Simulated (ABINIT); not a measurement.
# Quasiparticle gap of Diamond (Fd-3m, 2 atoms a cell) in ABINIT, part 3 of 3

Aim: the G0W0 gap of Diamond (Fd-3m, 2 atoms a cell) on PBE, step by step.

ABINIT 10.8.3; PBE and many-body steps on it, plane waves. Known limits of the many-body steps: not at the basis limit.

So far. Step 4 (Empty states on the mesh, 8×8×8 mesh, 74 bands): On this mesh the gap is 4.190 eV. Step 5 (Screening, 8×8×8 mesh, 66 bands, screening to 244.9 eV): Local fields lower ε∞ by 7 %.

### Step 6. Self-energy, 8×8×8 mesh, 66 bands, screening to 244.9 eV

The self-energy is evaluated for the states that the input lists, and the levels follow from it, in one-shot runs by the linearised quasiparticle equation.

This step: G0W0 on PBE, plane waves, norm-conserving pseudopotentials.

Contents of run.abi:

```
acell 3*1.0 Angstrom
rprim 
  -0.000000000000 1.783370000000 1.783370000000
  1.783370000000 -0.000000000000 1.783370000000
  1.783370000000 1.783370000000 0.000000000000
ntypat 1
znucl 6
natom 2
typat 1 1
xred 
  0.000000000000 0.000000000000 -0.000000000000
  0.250000000000 0.250000000000 0.250000000000
pp_dirpath "pseudos"
pseudos "C.upf"
ecut 37
ngkpt 8 8 8
nshiftk 1
shiftk 0 0 0
kptopt 1
chksymbreak 0
istwfk *1
occopt 1
irdwfk 1
optdriver 4
nband 66
gwcalctyp 0
ecutsigx 37
symsigma 1
nkptgw 29
kptgw 
  0.0000000000 0.0000000000 0.0000000000
  0.1250000000 0.0000000000 0.0000000000
  0.2500000000 0.0000000000 0.0000000000
  0.3750000000 0.0000000000 0.0000000000
  0.5000000000 0.0000000000 0.0000000000
  0.1250000000 0.1250000000 0.0000000000
  0.2500000000 0.1250000000 0.0000000000
  0.3750000000 0.1250000000 0.0000000000
  0.5000000000 0.1250000000 0.0000000000
  -0.3750000000 0.1250000000 0.0000000000
  -0.2500000000 0.1250000000 0.0000000000
  -0.1250000000 0.1250000000 0.0000000000
  0.2500000000 0.2500000000 0.0000000000
  0.3750000000 0.2500000000 0.0000000000
  0.5000000000 0.2500000000 0.0000000000
  -0.3750000000 0.2500000000 0.0000000000
  -0.2500000000 0.2500000000 0.0000000000
  0.3750000000 0.3750000000 0.0000000000
  0.5000000000 0.3750000000 0.0000000000
  -0.3750000000 0.3750000000 0.0000000000
  0.5000000000 0.5000000000 0.0000000000
  0.3750000000 0.2500000000 0.1250000000
  0.5000000000 0.2500000000 0.1250000000
  -0.3750000000 0.2500000000 0.1250000000
  0.5000000000 0.3750000000 0.1250000000
  -0.3750000000 0.3750000000 0.1250000000
  -0.2500000000 0.3750000000 0.1250000000
  -0.3750000000 0.5000000000 0.1250000000
  -0.2500000000 0.5000000000 0.2500000000
bdgw 
  1 8
  1 8
  1 8
  1 8
  1 8
  1 8
  1 8
  1 8
  1 8
  1 8
  1 8
  1 8
  1 8
  1 8
  1 8
  1 8
  1 8
  1 8
  1 8
  1 8
  1 8
  1 8
  1 8
  1 8
  1 8
  1 8
  1 8
  1 8
  1 8
ecuteps 9
irdscr 1
ppmodel 1
indata_prefix "in"
outdata_prefix "out"
tmpdata_prefix "tmp"
```

The run is started by

```bash
$ OMP_NUM_THREADS=1 mpirun -n 4 abinit run.abi > log
```

Numbers of over 12 decimals in the logs are rounded to 6 here.

What it wrote:

```text
.Version 10.8.3 of ABINIT. v10.8.2 released Aug 2026.

 Symmetries : space group Fd -3 m (#227); Bravais cF (face-center cubic)
[... echo of the input left out ...]
== DATASET  1 ==================================================================
-   mpi_nproc: 4, omp_nthreads: 1 (-1 if OMP is not activated)

--- !DatasetInfo
iteration_state: {dtset: 1, }
dimensions: {natom: 2, nkpt: 29, mband: 66, nsppol: 1, nspinor: 1, nspden: 1, mpw: 869, }
cutoff_energies: {ecut:  37.0, pawecutdg:  -1.0, }
electrons: {nelect:   8.00000000E+00, charge:   0.00000000E+00, occopt:   1.00000000E+00, tsmear:   1.00000000E-02, }

 SIGMA: Calculation of the GW corrections

 Based on a program developped by R.W. Godby, V. Olevano, G. Onida, and L. Reining.
 Incorporated in ABINIT by V. Olevano, G.-M. Rignanese, and M. Torrent.
.Using double precision arithmetic ; gwpc =  8

[... cell and pseudopotentials left out ...]
--------------------------------------------------------------------------------

 ==== K-mesh for the wavefunctions ====
 Number of points in the irreducible wedge :    29
[... list of points left out ...]
 Together with 48 symmetry operations and time-reversal symmetry
 yields   512 points in the full Brillouin Zone.

 ==== Q-mesh for screening function ====
 Number of points in the irreducible wedge :    29
[... list of points left out ...]
 Together with 48 symmetry operations and time-reversal symmetry
 yields   512 points in the full Brillouin Zone.

 vcoul_init : cutoff-mode = AUXILIARY_FUNCTION
 q-points for optical limit:   1
     1)      0.000010    0.000020    0.000030
 setmesh: FFT mesh size selected  =    32x   32x   32
          total number of points  =        32768

 Number of electrons calculated from density =    8.0000; Expected =    8.0000
 average of density, n =  0.104505
 r_s =    1.3170
 omega_plasma =   31.1835 [eV]

 === KS Band Gaps ===
  >>>> For spin  1
   Minimum direct gap =   5.6255 [eV], located at k-point      :   0.0000  0.0000  0.0000
   Fundamental gap    =   4.1901 [eV], Top of valence bands at :   0.0000  0.0000  0.0000
                                       Bottom of conduction at :   0.3750  0.3750  0.0000
 SIGMA fundamental parameters:
 PLASMON POLE MODEL  1
 number of plane-waves for SigmaX                  869
 number of plane-waves for SigmaC and W            113
 number of plane-waves for wavefunctions           869
 number of bands                                    66
 number of independent spin polarizations            1
 number of spinorial components                      1
 number of k-points in IBZ                          29
 number of q-points in IBZ                          29
 number of symmetry operations                      48
 number of k-points in BZ                          512
 number of q-points in BZ                          512
 number of frequencies for dSigma/dE                 9
 frequency step for dSigma/dE [eV]                0.25
 number of omega for Sigma on real axis              0
 max omega for Sigma on real axis  [eV]           0.00
 zcut for avoiding poles [eV]                     0.10

 EPSILON^-1 parameters (SCR file):
 dimension of the eps^-1 matrix on file            113
 dimension of the eps^-1 matrix used               113
 number of plane-waves for wavefunctions           869
 number of bands                                    66
 number of q-points in IBZ                          29
 number of frequencies                               2
 number of real frequencies                          1
 number of imag frequencies                          1

 matrix elements of self-energy operator (all in [eV])

 Perturbative Calculation

--- !SelfEnergy_ee
iteration_state: {dtset: 1, }
kpoint     : [   0.000,    0.000,    0.000, ]
spin       : 1
KS_gap     :    5.626
QP_gap     :    7.407
Delta_QP_KS:    1.781
data: !SigmaeeData |
     Band     E0 <VxcDFT>   SigX SigC(E0)      Z dSigC/dE  Sig(E)    E-E0       E
        1 -11.196 -14.867 -25.673   8.512   0.705  -0.419 -16.484  -1.617 -12.813
        2  10.293 -16.962 -19.293   1.490   0.831  -0.203 -17.661  -0.698   9.595
        3  10.293 -16.962 -19.293   1.490   0.831  -0.203 -17.661  -0.698   9.595
        4  10.293 -16.962 -19.293   1.490   0.831  -0.203 -17.661  -0.698   9.595
        5  15.918 -15.643  -9.539  -4.803   0.832  -0.201 -14.560   1.083  17.001
        6  15.918 -15.643  -9.539  -4.803   0.832  -0.201 -14.560   1.083  17.001
        7  15.918 -15.643  -9.539  -4.803   0.832  -0.201 -14.560   1.083  17.001
        8  23.622 -16.453  -8.075  -7.456   0.791  -0.264 -15.724   0.730  24.352

--- !SelfEnergy_ee
iteration_state: {dtset: 1, }
kpoint     : [   0.125,    0.000,    0.000, ]
spin       : 1
KS_gap     :    7.138
QP_gap     :    8.979
Delta_QP_KS:    1.840
data: !SigmaeeData |
     Band     E0 <VxcDFT>   SigX SigC(E0)      Z dSigC/dE  Sig(E)    E-E0       E
        1 -10.764 -14.898 -25.563   8.508   0.716  -0.397 -16.441  -1.543 -12.307
        2   7.878 -16.402 -19.582   2.126   0.826  -0.211 -17.272  -0.871   7.008
[...]
--- !SelfEnergy_ee
iteration_state: {dtset: 1, }
kpoint     : [   0.250,    0.000,    0.000, ]
spin       : 1
KS_gap     :    9.582
QP_gap     :   11.569
Delta_QP_KS:    1.986
data: !SigmaeeData |
     Band     E0 <VxcDFT>   SigX SigC(E0)      Z dSigC/dE  Sig(E)    E-E0       E
[...]
--- !SelfEnergy_ee
iteration_state: {dtset: 1, }
kpoint     : [   0.375,    0.000,    0.000, ]
spin       : 1
KS_gap     :   10.976
QP_gap     :   13.023
Delta_QP_KS:    2.047
data: !SigmaeeData |
     Band     E0 <VxcDFT>   SigX SigC(E0)      Z dSigC/dE  Sig(E)    E-E0       E
[...]
--- !SelfEnergy_ee
iteration_state: {dtset: 1, }
kpoint     : [   0.500,    0.000,    0.000, ]
spin       : 1
KS_gap     :   11.329
QP_gap     :   13.380
Delta_QP_KS:    2.051
data: !SigmaeeData |
     Band     E0 <VxcDFT>   SigX SigC(E0)      Z dSigC/dE  Sig(E)    E-E0       E
[...]
--- !SelfEnergy_ee
iteration_state: {dtset: 1, }
kpoint     : [   0.125,    0.125,    0.000, ]
spin       : 1
KS_gap     :    6.544
QP_gap     :    8.372
Delta_QP_KS:    1.828
data: !SigmaeeData |
     Band     E0 <VxcDFT>   SigX SigC(E0)      Z dSigC/dE  Sig(E)    E-E0       E
[...]
--- !SelfEnergy_ee
iteration_state: {dtset: 1, }
kpoint     : [   0.250,    0.125,    0.000, ]
spin       : 1
KS_gap     :    7.914
QP_gap     :    9.740
Delta_QP_KS:    1.826
data: !SigmaeeData |
     Band     E0 <VxcDFT>   SigX SigC(E0)      Z dSigC/dE  Sig(E)    E-E0       E
[...]
--- !SelfEnergy_ee
iteration_state: {dtset: 1, }
kpoint     : [   0.375,    0.125,    0.000, ]
spin       : 1
KS_gap     :   10.261
QP_gap     :   12.186
Delta_QP_KS:    1.925
data: !SigmaeeData |
     Band     E0 <VxcDFT>   SigX SigC(E0)      Z dSigC/dE  Sig(E)    E-E0       E
[...]
--- !SelfEnergy_ee
iteration_state: {dtset: 1, }
kpoint     : [   0.500,    0.125,    0.000, ]
spin       : 1
KS_gap     :   11.210
QP_gap     :   13.079
Delta_QP_KS:    1.869
data: !SigmaeeData |
     Band     E0 <VxcDFT>   SigX SigC(E0)      Z dSigC/dE  Sig(E)    E-E0       E
[...]
--- !SelfEnergy_ee
[...]
kpoint     : [  -0.375,    0.125,    0.000, ]
spin       : 1
KS_gap     :   11.180
QP_gap     :   13.047
Delta_QP_KS:    1.867
data: !SigmaeeData |
     Band     E0 <VxcDFT>   SigX SigC(E0)      Z dSigC/dE  Sig(E)    E-E0       E
[...]
--- !SelfEnergy_ee
iteration_state: {dtset: 1, }
kpoint     : [   0.500,    0.375,    0.125, ]
spin       : 1
KS_gap     :   12.328
QP_gap     :   14.204
Delta_QP_KS:    1.876
data: !SigmaeeData |
     Band     E0 <VxcDFT>   SigX SigC(E0)      Z dSigC/dE  Sig(E)    E-E0       E
[...]
--- !SelfEnergy_ee
iteration_state: {dtset: 1, }
kpoint     : [  -0.375,    0.375,    0.125, ]
spin       : 1
KS_gap     :   13.950
QP_gap     :   15.855
Delta_QP_KS:    1.905
data: !SigmaeeData |
     Band     E0 <VxcDFT>   SigX SigC(E0)      Z dSigC/dE  Sig(E)    E-E0       E
[...]
--- !SelfEnergy_ee
iteration_state: {dtset: 1, }
kpoint     : [  -0.250,    0.375,    0.125, ]
spin       : 1
KS_gap     :   13.914
QP_gap     :   15.840
Delta_QP_KS:    1.926
data: !SigmaeeData |
     Band     E0 <VxcDFT>   SigX SigC(E0)      Z dSigC/dE  Sig(E)    E-E0       E
[...]
--- !SelfEnergy_ee
iteration_state: {dtset: 1, }
kpoint     : [  -0.375,    0.500,    0.125, ]
spin       : 1
KS_gap     :   14.262
QP_gap     :   16.136
Delta_QP_KS:    1.874
data: !SigmaeeData |
     Band     E0 <VxcDFT>   SigX SigC(E0)      Z dSigC/dE  Sig(E)    E-E0       E
[...]
--- !SelfEnergy_ee
iteration_state: {dtset: 1, }
kpoint     : [  -0.250,    0.500,    0.250, ]
spin       : 1
KS_gap     :   19.016
QP_gap     :   21.202
Delta_QP_KS:    2.185
data: !SigmaeeData |
     Band     E0 <VxcDFT>   SigX SigC(E0)      Z dSigC/dE  Sig(E)    E-E0       E
[...]
4   1.961 -14.995 -20.272   3.764   0.808  -0.238 -16.218  -1.223   0.738
        5  20.977 -14.259  -7.101  -5.999   0.831  -0.204 -13.297   0.963  21.940
        6  20.977 -14.259  -7.101  -5.999   0.831  -0.204 -13.297   0.963  21.940
        7  22.647 -16.245  -7.768  -7.021   0.800  -0.250 -15.080   1.165  23.813
        8  22.647 -16.245  -7.768  -7.021   0.800  -0.250 -15.080   1.165  23.813

 New Fermi energy :        4.531942E-01 Ha ,    1.233204E+01 eV
 New Exchange energy :    -3.199837E+00 Ha ,   -8.707200E+01 eV

 === QP Band Gaps ===
  >>>> For spin  1
   Minimum direct gap =   7.4069 [eV], located at k-point      :   0.0000  0.0000  0.0000
   Fundamental gap    =   5.4750 [eV], Top of valence bands at :   0.0000  0.0000  0.0000
                                       Bottom of conduction at :   0.3750  0.3750  0.0000

== END DATASET(S) ==============================================================
================================================================================

 -outvars: echo values of variables after computation  --------
           etotal      0.0000000000E+00
            nband          66
             nkpt          29
          spgroup         227
 [... the other variables as echoed above ...]

 Calculation completed.
```

It took 9.4 min on 4 MPI ranks of Arm Neoverse V1, shared host; peak memory 1.1 GiB; 38 min of CPU time.

This step gave:

| Property | Result |
| --- | --- |
| G0W0 gap on the mesh | 5.475 eV |
| starting gap on the mesh | 4.190 eV |
| k of the valence top | 0, 0, 0 |
| k of the conduction bottom | 0.375, 0.375, 0 |
| Z at the valence top | 0.831 |
| Z at the conduction bottom | 0.842 |
| least direct G0W0 gap on the computed points | 7.406 eV |

The gap on the mesh goes from 4.19 eV to 5.47 eV, a correction of +1.28 eV. The start differs from the 4.23 eV found before because the two sample other k points.

Limits: finite bands, cutoff and mesh. v1 is the top filled band, c1 the lowest empty one. The levels before and after the correction (eV, zero at the valence-band top of each column):

```tsv
	conduction bottom	valence top
Kohn-Sham	4.19	0.00
G0W0	5.47	0.00
```

```tsv
	level	energy (eV)
Kohn-Sham	Γ v3-v1	0.000
Kohn-Sham	Γ c1-c3	5.626
Kohn-Sham	(0.375 0.375 0) v3	-8.593
Kohn-Sham	(0.375 0.375 0) v2-v1	-5.754
Kohn-Sham	(0.375 0.375 0) c1	4.190
Kohn-Sham	(0.375 0.375 0) c2	6.803
Kohn-Sham	(0.375 0.375 0) c3	15.146
G0W0	Γ v3-v1	0.000
G0W0	Γ c1-c3	7.406
G0W0	(0.375 0.375 0) v3	-9.360
G0W0	(0.375 0.375 0) v2-v1	-6.132
G0W0	(0.375 0.375 0) c1	5.475
G0W0	(0.375 0.375 0) c2	8.068
G0W0	(0.375 0.375 0) c3	17.347
```

### Step 7. Where the time went

Times are wall times on 4 MPI ranks of Arm Neoverse V1, shared host, good to a factor of about two.

```tsv
step	time	share	memory (GiB)
ground state	3.9 s	1 %	0.24
bands along the symmetry lines	3 s	0 %	0.21
empty states on the mesh	8 s	1 %	0.38
screening	49 s	8 %	0.66
self-energy	9.4 min	90 %	1.1
```

### Step 8. Results

| Property | Result |
| --- | --- |
| PBE gap | 4.19 eV, indirect |
| G0W0 gap on the mesh | 5.47 eV |
| GW settings | 8×8×8 mesh, 66 bands, screening to 244.9 eV, Godby-Needs plasmon pole |
| known limits | not at the basis limit |

What this shows: G0W0 moves the gap on the mesh from 4.19 eV to 5.47 eV (+1.28 eV), with Z of 0.83 and 0.84 at the edges. Local fields lower the RPA ε∞ on this mesh from 5.95 to 5.51. The dearest step here is «self-energy». Against experiment, by G0W0@PBE: the gap of 5.47 eV lies +0.005 eV from the measured 5.47 eV (kind not stated, quoted 2024); the gap of 5.47 eV lies −0.03 eV from the measured 5.5 eV (kind not stated, quoted 2019). The calculation has static nuclei and no excitons; a measured gap holds zero-point and thermal motion, which mostly lowers it. Bands and cutoff are finite, so the gap is not at the basis limit. The miss can reach some tenths of an eV and take either sign; the mesh is an error of its own.

[Paths, hosts, dates, memory and timing lines, banners, echoed tables and standing remarks are left out of the program output.]

[Logs are printed without paths, hosts, clocks, repeated set-up lines and the standing remarks that a program may print on its own settings, such as how far it seeks lower states.]

[Runs of the session that timed out or met a known fault of the program may be left out.]

[Hosts, paths, dates, database ids (printed as entryN), source tags and the programs' standing remarks are cut or masked in the printed files.]

[G0W0 gaps are taken among the corrected bands and points alone; a level outside them can change the order at an edge.]

[Where the unnamed code stands beside ABINIT at settings called matched, ABINIT's density can come from a denser mesh and the files from another edition; pairs whose starting gaps differed by over 0.03 eV were left out, so agreement reads better than it is.]
